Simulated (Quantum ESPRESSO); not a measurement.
# Strain and the band edges of KF (Carobbiite)

Aim: how do the band edges of KF (Carobbiite) move and split under small strains?

Calculated with Quantum ESPRESSO 7.5; DFT PBEsol, scalar-relativistic, plane waves, PseudoDojo norm-conserving pseudopotentials.

**1. The structure**

Symmetry: Fm-3m, No. 225, cubic system. The conventional cell has a = 5.344 Å, b = 5.344 Å, c = 5.344 Å, α = 90.00°, β = 90.00°, γ = 90.00°. K has 6 F at 2.67 Å nearest. Nearest to F lie 6 K at 2.67 Å. Farther neighbours and most contacts between anions are not listed.

**2. Ground state**

The self-consistent density of the unstrained cell, on which its band runs build.

Input file scf.in:

```
 &control
    calculation='scf',
    prefix='x',
    outdir='./tmp',
    pseudo_dir='./pseudo',
    tprnfor=.true.,
    tstress=.true.,
 /
 &system
    ibrav=0,
    nat=2,
    ntyp=2,
    ecutwfc=84.0,
    occupations='fixed',
    nbnd=10,
 /
 &electrons
    conv_thr=1.0d-12,
    mixing_beta=0.7,
    electron_maxstep=100,
 /
ATOMIC_SPECIES
 K      39.0983  K.upf
 F      18.9984  F.upf
CELL_PARAMETERS angstrom
     0.000000000    2.671850000    2.671850000
     2.671850000    0.000000000    2.671850000
     2.671850000    2.671850000    0.000000000
ATOMIC_POSITIONS crystal
 K      0.000000000   0.000000000   0.000000000
 F      0.500000000   0.500000000   0.500000000
K_POINTS automatic
 8 8 8 0 0 0
```

Run with:

```bash
$ OMP_NUM_THREADS=1 mpirun -n 8 pw.x -nk 8 -in scf.in > scf.out
```

What it wrote:

```text
Program PWSCF v.7.5

     This program is part of the open-source Quantum ESPRESSO suite
     for quantum simulation of materials; please cite
         "P. Giannozzi et al., J. Phys.:Condens. Matter 21 395502 (2009);
         "P. Giannozzi et al., J. Phys.:Condens. Matter 29 465901 (2017);
         "P. Giannozzi et al., J. Chem. Phys. 152 154105 (2020);
     in publications or presentations arising from this work. More details at

     Message from routine setup:
[...]
Total force =     0.000000     Total SCF correction =     0.000000

     Computing stress (Cartesian axis) and pressure

          total   stress  (Ry/bohr**3)                   (kbar)     P=       -7.43
  -0.00005052   0.00000000   0.00000000           -7.43        0.00        0.00
   0.00000000  -0.00005052   0.00000000            0.00       -7.43        0.00
   0.00000000   0.00000000  -0.00005052            0.00        0.00       -7.43

     Writing all to output data dir ./tmp/x.save/ :
     XML data file, charge density, pseudopotentials, collected wavefunctions

   JOB DONE.
[key lines of the parts left out:]
!    total energy              =    -109.34016598 Ry
convergence has been achieved in  12 iterations
```

The job ended after 5.8 s (8 MPI ranks of Intel Xeon Platinum 8259CL at 2.50GHz (Skylake/Cascade Lake), shared host; peak memory 0.08 GiB; 44 s of CPU time).

Numbers from this step:

* free energy: -1487.6487 eV
* energy per atom: -743.8244 eV
* volume per atom: 19.07 Å³
* pressure: -0.743 GPa
* gap on the ground-state mesh: 6.062 eV

At this level the gap is 6.06 eV on the k-mesh of the self-consistent run, which can miss the band edges.

**3. Effective masses**

The curvature is taken from levels at small steps around each extremum, in 13 directions and at two step lengths.

Input file bands.in:

```
 &control
  verbosity = 'high'
    calculation='bands',
    prefix='x',
    outdir='./tmp',
    pseudo_dir='./pseudo',
 /
 &system
  nbnd = 16
    ibrav=0,
    nat=2,
    ntyp=2,
    ecutwfc=84.0,
    occupations='fixed',
 /
 &electrons
  diago_full_acc = .true.
  diago_thr_init = 1.0d-9
    conv_thr=1.0d-12,
    mixing_beta=0.7,
    electron_maxstep=100,
 /
ATOMIC_SPECIES
 K      39.0983  K.upf
 F      18.9984  F.upf
CELL_PARAMETERS angstrom
     0.000000000    2.671850000    2.671850000
     2.671850000    0.000000000    2.671850000
     2.671850000    2.671850000    0.000000000
ATOMIC_POSITIONS crystal
 K      0.000000000   0.000000000   0.000000000
 F      0.500000000   0.500000000   0.500000000
K_POINTS crystal
 159
   0.000000000  0.000000000  0.000000000 1
   0.000000000  0.003401905  0.003401905 1
   0.003401905  0.000000000  0.003401905 1
   0.003401905  0.003401905  0.000000000 1
   0.002405510  0.002405510  0.004811020 1
  -0.002405510  0.002405510  0.000000000 1
   0.002405510  0.004811020  0.002405510 1
  -0.002405510  0.000000000  0.002405510 1
      [... 151 more points cut here ...]
```

Run with:

```bash
$ OMP_NUM_THREADS=1 mpirun -n 8 pw.x -nk 8 -in bands.in > bands.out
```

What it wrote:

```text
[banner, memory and clock lines left out]
Program PWSCF v.7.5

     Atomic positions and unit cell read from directory:
     ./tmp/x.save/

     Message from routine setup:
     using ibrav=0 with symmetry is DISCOURAGED, use correct ibrav instead

     G-vector sticks info

     bravais-lattice index     =            0
     lattice parameter (alat)  =       7.1405  a.u.
     unit-cell volume          =     257.4322 (a.u.)^3
     number of atoms/cell      =            2
     number of atomic types    =            2
     number of electrons       =        16.00
[...]
k = 0.0048-0.0000 0.0000 (  3383 PWs)   bands (ev):

   -24.5111 -17.0410  -7.8233  -7.8233  -7.8233   1.4350   1.4352   1.4352
[...]
k =-0.0000 0.0048 0.0000 (  3383 PWs)   bands (ev):

[...]
k =-0.0000-0.0000 0.0048 (  3383 PWs)   bands (ev):

[...]
[... levels at further points cut ...]
          k =-0.6793-0.0278-0.0278 (  3332 PWs)   bands (ev):

   -24.3923 -17.0603  -8.3910  -8.0402  -8.0376   1.2219   1.3712   1.3757
     9.5951  11.6864  13.0708  14.9369  15.5268  15.5951  17.1472  18.8204

     XML data file, pseudopotentials, collected wavefunctions
```

Wall time 31 s (8 MPI ranks); peak memory 0.08 GiB.

Numbers from this step:

```yaml
gap: 6.062 eV
least_direct_gap_at_the_extrema: 6.062 eV
```

Principal masses from central differences at 0.008 and 0.03 1/Å; none where several bands meet, where no mass tensor could be fitted or where the gap at the point is too small for a parabola; 0.04 and 0.08 1/Å away from Γ, extrapolated to zero step, since the plane-wave count jumps with k. Band extrema:

| band | point | k1 | k2 | k3 | valleys in the zone | degeneracy | E - E_VBM (eV) | direct gap there (eV) | m1 (m_e) | m2 (m_e) | m3 (m_e) | DOS mass of one valley (m_e) | conductivity mass (m_e) | non-parabolicity (1/eV) |
| --- | --- | --- | --- | --- | --- | --- | --- | --- | --- | --- | --- | --- | --- | --- |
| conduction | Γ | 0 | 0 | 0 | 1 | 1 | 6.062 | 6.062 | 0.541 | 0.541 | 0.541 | 0.541 | 0.541 | - |
| valence | Γ | 0 | 0 | 0 | 1 | 3 | 0 | 6.062 | - | - | - | - | - | - |
| valence | X | 0 | -0.5 | -0.5 | 3 | 2 | -0.0551 | 8.187 | - | - | - | - | - | - |

The refined gap is 6.062 eV, within a few meV of the value on the ground-state mesh. The valence top is threefold here, which spin–orbit coupling would split.

**4. Ground state of the strained cell: uniform, +1 %**

Uniform scaling of the cell gives the volume potentials and the stiffness against it.

The cell differs from the one that the last finished run ended in (a 3.779 → 3.816 Å, b 3.779 → 3.816 Å, c 3.779 → 3.816 Å).

scf.in: that of step 2 with these lines changed.

```diff
@@ -17,3 +17,3 @@
  &electrons
-    conv_thr=1.0d-12,
+    conv_thr=1.0d-10,
     mixing_beta=0.7,
@@ -25,5 +25,5 @@
 CELL_PARAMETERS angstrom
-     0.000000000    2.671850000    2.671850000
-     2.671850000    0.000000000    2.671850000
-     2.671850000    2.671850000    0.000000000
+     0.000000000    2.698568500    2.698568500
+     2.698568500    0.000000000    2.698568500
+     2.698568500    2.698568500    0.000000000
 ATOMIC_POSITIONS crystal
@@ -32,2 +32,2 @@
 K_POINTS automatic
- 8 8 8 0 0 0
+ 6 6 6 0 0 0
```

Run with:

```bash
$ OMP_NUM_THREADS=1 mpirun -n 8 pw.x -nk 8 -in scf.in > scf.out
```

What it wrote:

```text
[banner, memory and clock lines left out]
Program PWSCF v.7.5

     Message from routine setup:
     using ibrav=0 with symmetry is DISCOURAGED, use correct ibrav instead

     G-vector sticks info

     bravais-lattice index     =            0
     lattice parameter (alat)  =       7.2119  a.u.
     unit-cell volume          =     265.2326 (a.u.)^3
     number of atoms/cell      =            2
     number of atomic types    =            2
     number of electrons       =        16.00
[...]
atom    2 type  2   force =     0.00000000   -0.00000000   -0.00000000

     Total force =     0.000000     Total SCF correction =     0.000000

     Computing stress (Cartesian axis) and pressure

          total   stress  (Ry/bohr**3)                   (kbar)     P=      -15.61
  -0.00010612   0.00000000   0.00000000          -15.61        0.00        0.00
   0.00000000  -0.00010612   0.00000000            0.00      -15.61        0.00
   0.00000000   0.00000000  -0.00010612            0.00        0.00      -15.61

     XML data file, charge density, pseudopotentials, collected wavefunctions
[key lines of the parts left out:]
!    total energy              =    -109.33955264 Ry
convergence has been achieved in  10 iterations
```

The job ended after 9 s (8 MPI ranks; peak memory 0.39 GiB; 51 s of CPU time).

The run ends at a pressure of -1.56 GPa.

**5. Strained cell: uniform, +1 %**

The levels at the band extrema in this cell.

Input file bands.in:

```
 &control
  verbosity = 'high'
    calculation='bands',
    prefix='x',
    outdir='./tmp',
    pseudo_dir='./pseudo',
 /
 &system
  nbnd = 16
    ibrav=0,
    nat=2,
    ntyp=2,
    ecutwfc=84.0,
    occupations='fixed',
 /
 &electrons
  diago_full_acc = .true.
  diago_thr_init = 1.0d-9
    conv_thr=1.0d-10,
    mixing_beta=0.7,
    electron_maxstep=100,
 /
ATOMIC_SPECIES
 K      39.0983  K.upf
 F      18.9984  F.upf
CELL_PARAMETERS angstrom
     0.000000000    2.698568500    2.698568500
     2.698568500    0.000000000    2.698568500
     2.698568500    2.698568500    0.000000000
ATOMIC_POSITIONS crystal
 K      0.000000000   0.000000000   0.000000000
 F      0.500000000   0.500000000   0.500000000
K_POINTS crystal
 2
   0.000000000  0.000000000  0.000000000 1
   0.000000000  0.000000000  0.000000000 1
```

Run with:

```bash
$ OMP_NUM_THREADS=1 mpirun -n 8 pw.x -nk 8 -in bands.in > bands.out
```

What it wrote:

```text
[banner, memory and clock lines left out]
Program PWSCF v.7.5

     Atomic positions and unit cell read from directory:
     ./tmp/x.save/

     Message from routine setup:
     using ibrav=0 with symmetry is DISCOURAGED, use correct ibrav instead

     Message from routine divide_et_impera:
     suboptimal parallelization: some nodes have no k-points

     G-vector sticks info

     bravais-lattice index     =            0
     lattice parameter (alat)  =       7.2119  a.u.
     unit-cell volume          =     265.2326 (a.u.)^3
     number of atoms/cell      =            2
[...]
Band Structure Calculation
     Davidson diagonalization with overlap

     Computing kpt #:     1  of     1 on this pool

     ethr =  1.00E-09,  avg # of iterations = 33.0

     End of band structure calculation

          k = 0.0000 0.0000 0.0000 (  3479 PWs)   bands (ev):

   -24.7985 -17.2282  -8.1316  -8.1316  -8.1316   1.2339   1.2339   1.2339
     7.1501  11.8027  11.8027  11.8027  13.3924  13.3924  17.7283  24.9719

          k = 0.0000 0.0000 0.0000 (  3479 PWs)   bands (ev):

   -24.7985 -17.2282  -8.1316  -8.1316  -8.1316   1.2339   1.2339   1.2339
     7.1501  11.8027  11.8027  11.8027  13.3924  13.3924  17.7283  24.9719

     XML data file, pseudopotentials, collected wavefunctions
```

It took 3.6 s on 8 MPI ranks; peak memory 0.39 GiB.

From the highest filled level of the list; bands 1 to 8 are filled. Levels at the listed points:

| k1 | k2 | k3 | band 6 (eV) | band 7 (eV) | band 8 (eV) | band 9 (eV) | band 10 (eV) | band 11 (eV) |
| --- | --- | --- | --- | --- | --- | --- | --- | --- |
| 0 | 0 | 0 | 0 | 0 | 0 | 5.916 | 10.57 | 10.57 |
| 0 | 0 | 0 | 0 | 0 | 0 | 5.916 | 10.57 | 10.57 |

**6. Ground state of the strained cell: uniform, -1 %**

The same strain reversed: the difference of the two runs gives the linear term.

The cell differs from the one that the last finished run ended in (a 3.816 → 3.741 Å, b 3.816 → 3.741 Å, c 3.816 → 3.741 Å).

scf.in: that of step 4 with these lines changed.

```diff
@@ -25,5 +25,5 @@
 CELL_PARAMETERS angstrom
-     0.000000000    2.698568500    2.698568500
-     2.698568500    0.000000000    2.698568500
-     2.698568500    2.698568500    0.000000000
+     0.000000000    2.645131500    2.645131500
+     2.645131500    0.000000000    2.645131500
+     2.645131500    2.645131500    0.000000000
 ATOMIC_POSITIONS crystal
```

Run with:

```bash
$ OMP_NUM_THREADS=1 mpirun -n 8 pw.x -nk 8 -in scf.in > scf.out
```

What it wrote:

```text
[banner, memory and clock lines left out]
Program PWSCF v.7.5

     Message from routine setup:
     using ibrav=0 with symmetry is DISCOURAGED, use correct ibrav instead

     G-vector sticks info

     bravais-lattice index     =            0
     lattice parameter (alat)  =       7.0691  a.u.
     unit-cell volume          =     249.7862 (a.u.)^3
     number of atoms/cell      =            2
     number of atomic types    =            2
     number of electrons       =        16.00
[...]
atom    2 type  2   force =     0.00000000   -0.00000000    0.00000000

     Total force =     0.000000     Total SCF correction =     0.000000

     Computing stress (Cartesian axis) and pressure

          total   stress  (Ry/bohr**3)                   (kbar)     P=        2.20
   0.00001492   0.00000000   0.00000000            2.20        0.00        0.00
   0.00000000   0.00001492   0.00000000            0.00        2.20        0.00
   0.00000000   0.00000000   0.00001492            0.00        0.00        2.20

     XML data file, charge density, pseudopotentials, collected wavefunctions
[key lines of the parts left out:]
!    total energy              =    -109.34030517 Ry
convergence has been achieved in  11 iterations
```

It took 6.3 s on 8 MPI ranks; peak memory 0.39 GiB; 44 s of CPU time.

The run ends at a pressure of 0.22 GPa.

**7. Strained cell: uniform, -1 %**

bands.in: that of step 5 with these lines changed.

```diff
@@ -26,5 +26,5 @@
 CELL_PARAMETERS angstrom
-     0.000000000    2.698568500    2.698568500
-     2.698568500    0.000000000    2.698568500
-     2.698568500    2.698568500    0.000000000
+     0.000000000    2.645131500    2.645131500
+     2.645131500    0.000000000    2.645131500
+     2.645131500    2.645131500    0.000000000
 ATOMIC_POSITIONS crystal
```

Run with:

```bash
$ OMP_NUM_THREADS=1 mpirun -n 8 pw.x -nk 8 -in bands.in > bands.out
```

What it wrote:

```text
[banner, memory and clock lines left out]
Program PWSCF v.7.5

     Atomic positions and unit cell read from directory:
     ./tmp/x.save/

     Message from routine setup:
     using ibrav=0 with symmetry is DISCOURAGED, use correct ibrav instead

     Message from routine divide_et_impera:
     suboptimal parallelization: some nodes have no k-points

     G-vector sticks info

     bravais-lattice index     =            0
     lattice parameter (alat)  =       7.0691  a.u.
     unit-cell volume          =     249.7862 (a.u.)^3
     number of atoms/cell      =            2
[...]
Band Structure Calculation
     Davidson diagonalization with overlap

     Computing kpt #:     1  of     1 on this pool

     ethr =  1.00E-09,  avg # of iterations = 36.0

     End of band structure calculation

          k = 0.0000 0.0000 0.0000 (  3287 PWs)   bands (ev):

   -24.2159 -16.8430  -7.5043  -7.5043  -7.5043   1.6473   1.6473   1.6473
     7.8627  12.3775  12.3775  12.3775  14.0496  14.0496  18.5090  26.2666

          k = 0.0000 0.0000 0.0000 (  3287 PWs)   bands (ev):

   -24.2159 -16.8430  -7.5043  -7.5043  -7.5043   1.6473   1.6473   1.6473
     7.8627  12.3775  12.3775  12.3775  14.0496  14.0496  18.5090  26.2666

     XML data file, pseudopotentials, collected wavefunctions
```

Wall time 3.6 s (8 MPI ranks); peak memory 0.39 GiB; 21 s of CPU time.

From the highest filled level of the list; bands 1 to 8 are filled. Levels at the listed points:

```
k1  k2  k3  band 6 (eV)  band 7 (eV)  band 8 (eV)  band 9 (eV)  band 10 (eV)  band 11 (eV)
 0   0   0            0            0            0        6.215         10.73         10.73
 0   0   0            0            0            0        6.215         10.73         10.73
```

**8. Ground state of the strained cell: along z, +1 %**

A stretch along z lowers the symmetry: it can split degenerate edges and shift valleys on the z axis against those on x and y.

The cell differs from the one that the last finished run ended in (a 3.741 → 3.798 Å, b 3.741 → 3.798 Å, c 3.741 → 3.779 Å, γ 60.0 → 59.7°).

scf.in: that of step 6 with these lines changed.

```diff
@@ -25,5 +25,5 @@
 CELL_PARAMETERS angstrom
-     0.000000000    2.645131500    2.645131500
-     2.645131500    0.000000000    2.645131500
-     2.645131500    2.645131500    0.000000000
+     0.000000000    2.671850000    2.698568500
+     2.671850000    0.000000000    2.698568500
+     2.671850000    2.671850000    0.000000000
 ATOMIC_POSITIONS crystal
```

Run with:

```bash
$ OMP_NUM_THREADS=1 mpirun -n 8 pw.x -nk 8 -in scf.in > scf.out
```

What it wrote:

```text
[banner, memory and clock lines left out]
Program PWSCF v.7.5

     Message from routine setup:
     using ibrav=0 with symmetry is DISCOURAGED, use correct ibrav instead

     G-vector sticks info

     bravais-lattice index     =            0
     lattice parameter (alat)  =       7.1762  a.u.
     unit-cell volume          =     260.0065 (a.u.)^3
     number of atoms/cell      =            2
     number of atomic types    =            2
     number of electrons       =        16.00
[...]
atom    2 type  2   force =     0.00000000    0.00000000    0.00000000

     Total force =     0.000000     Total SCF correction =     0.000000

     Computing stress (Cartesian axis) and pressure

          total   stress  (Ry/bohr**3)                   (kbar)     P=      -10.22
  -0.00005957   0.00000000  -0.00000000           -8.76        0.00       -0.00
   0.00000000  -0.00005957   0.00000000            0.00       -8.76        0.00
   0.00000000  -0.00000000  -0.00008924            0.00       -0.00      -13.13

     XML data file, charge density, pseudopotentials, collected wavefunctions
[key lines of the parts left out:]
!    total energy              =    -109.33998625 Ry
convergence has been achieved in  11 iterations
```

Elapsed: 11 s, on 8 MPI ranks; peak memory 0.39 GiB; 76 s of CPU time.

The run ends at a pressure of -1.02 GPa.

**9. Strained cell: along z, +1 %**

bands.in: that of step 7 with these lines changed.

```diff
@@ -26,5 +26,5 @@
 CELL_PARAMETERS angstrom
-     0.000000000    2.645131500    2.645131500
-     2.645131500    0.000000000    2.645131500
-     2.645131500    2.645131500    0.000000000
+     0.000000000    2.671850000    2.698568500
+     2.671850000    0.000000000    2.698568500
+     2.671850000    2.671850000    0.000000000
 ATOMIC_POSITIONS crystal
```

Run with:

```bash
$ OMP_NUM_THREADS=1 mpirun -n 8 pw.x -nk 8 -in bands.in > bands.out
```

What it wrote:

```text
[banner, memory and clock lines left out]
Program PWSCF v.7.5

     Atomic positions and unit cell read from directory:
     ./tmp/x.save/

     Message from routine setup:
     using ibrav=0 with symmetry is DISCOURAGED, use correct ibrav instead

     Message from routine divide_et_impera:
     suboptimal parallelization: some nodes have no k-points

     G-vector sticks info

     bravais-lattice index     =            0
     lattice parameter (alat)  =       7.1762  a.u.
     unit-cell volume          =     260.0065 (a.u.)^3
     number of atoms/cell      =            2
[...]
Band Structure Calculation
     Davidson diagonalization with overlap

     Computing kpt #:     1  of     1 on this pool

     ethr =  1.00E-09,  avg # of iterations = 56.0

     End of band structure calculation

          k = 0.0000 0.0000 0.0000 (  3415 PWs)   bands (ev):

   -24.6072 -17.1044  -7.9282  -7.9259  -7.9259   1.3580   1.3718   1.3718
     7.3797  11.9516  12.0106  12.0106  13.5614  13.6538  17.9845  25.2541

          k = 0.0000 0.0000 0.0000 (  3415 PWs)   bands (ev):

   -24.6072 -17.1044  -7.9282  -7.9259  -7.9259   1.3580   1.3718   1.3718
     7.3797  11.9516  12.0106  12.0106  13.5614  13.6538  17.9845  25.2541

     XML data file, pseudopotentials, collected wavefunctions
```

The job ended after 3.8 s (8 MPI ranks; peak memory 0.39 GiB).

From the highest filled level of the list; bands 1 to 8 are filled. Levels at the listed points:

```csv
k1,k2,k3,band 6 (eV),band 7 (eV),band 8 (eV),band 9 (eV),band 10 (eV),band 11 (eV)
0,0,0,-0.0138,0,0,6.008,10.58,10.64
0,0,0,-0.0138,0,0,6.008,10.58,10.64
```

(Continued in part 2 of 2.)

[Launcher and loader lines and one remark on files are left out of these logs.]

[Logs are printed without paths, hosts, clocks, repeated set-up lines and the standing remarks that a program may print on its own settings, such as how far it seeks lower states.]

[Hosts, paths, dates, database ids (printed as entryN), source tags and the programs' standing remarks are cut or masked in the printed files.]
